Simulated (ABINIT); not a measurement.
Entries from a set of simulations; values are calculated unless marked as measured.

## CdS (Hawleyite): Raman and infrared activity

Symmetry: F-43m, No. 216, cubic system. Conventional cell: a = 5.758 Å, b = 5.758 Å, c = 5.758 Å, α = 90.00°, β = 90.00°, γ = 90.00°. Cd has 4 S at 2.49 Å nearest. Nearest to S lie 4 Cd at 2.49 Å. Farther neighbours and most contacts between anions are not listed.

* method: DFT LDA, scalar-relativistic, plane waves, PseudoDojo norm-conserving pseudopotentials
* program: ABINIT 10.8.3
* settings of one run: cutoff 47 Ha, 6×6×6 k-mesh, nonlocal form Legendre, fixed occupations, q point (0, 0, 0), field response on, Raman on, tolvrs 1.00e-10
* notes: The program’s warnings: input ival=0 not equal disk file ival=13
. The base run prints -0.37 GPa, mostly the error of a finite basis; the relaxation, with a smoothed and higher cutoff, had brought the cell to rest. These are harmonic frequencies at zero temperature: anharmonic shifts and linewidths and thermal expansion are left out.
* space group after relaxation: F-43m
* volume per atom: 23.9 Å³
* highest optical zone-centre mode (no LO-TO term): 244.3 cm⁻¹
* highest mode moved by the LO-TO term: 297.0 cm⁻¹
* mean high-frequency dielectric constant: 6.59
* largest Born charge in size (third of the trace): 2.13 e
* mean static dielectric constant: 9.75
* imaginary optical modes at the zone centre (no q mesh in this session): none

The largest Raman activity of CdS (Hawleyite) lies at 244 cm⁻¹ and the strongest infrared line at 244 cm⁻¹ (transverse modes). At the LDA level the optical modes of CdS (Hawleyite) at the zone centre (no LO-TO term) lie at 244 cm⁻¹.

Wall times in the study that this comes from, which may hold more runs than are used here (ABINIT, LDA, CdS, 2 atoms), on shared hosts:

| run | k-mesh | cutoff | hardware | runs | wall time |
| --- | --- | --- | --- | --- | --- |
| single point | 6×6×6 | 47 Ha | 8 MPI ranks of Arm Neoverse N1 | 2 | 21 to 61 s each |
| relax cell and atoms | 8×8×8 | 57 Ha | 8 MPI ranks of Arm Neoverse N1 | 1 | 5.5 min |
| non-self-consistent bands | 8×8×8 | 47 Ha | 8 MPI ranks of Arm Neoverse N1 | 1 | 21 s |
| zone-centre linear response | 6×6×6 | 47 Ha | 8 MPI ranks of Arm Neoverse N1 | 1 | 74 min |
| zone-centre analysis | 6×6×6 | 47 Ha | 1 thread of Arm Neoverse N1 | 1 | 1.2 s |

Each time is that of one step. Some steps read the files of earlier runs, which need not all be listed here.

[Hosts, paths, dates, database ids (printed as entryN), source tags and the programs' standing remarks are cut or masked in the printed files.]
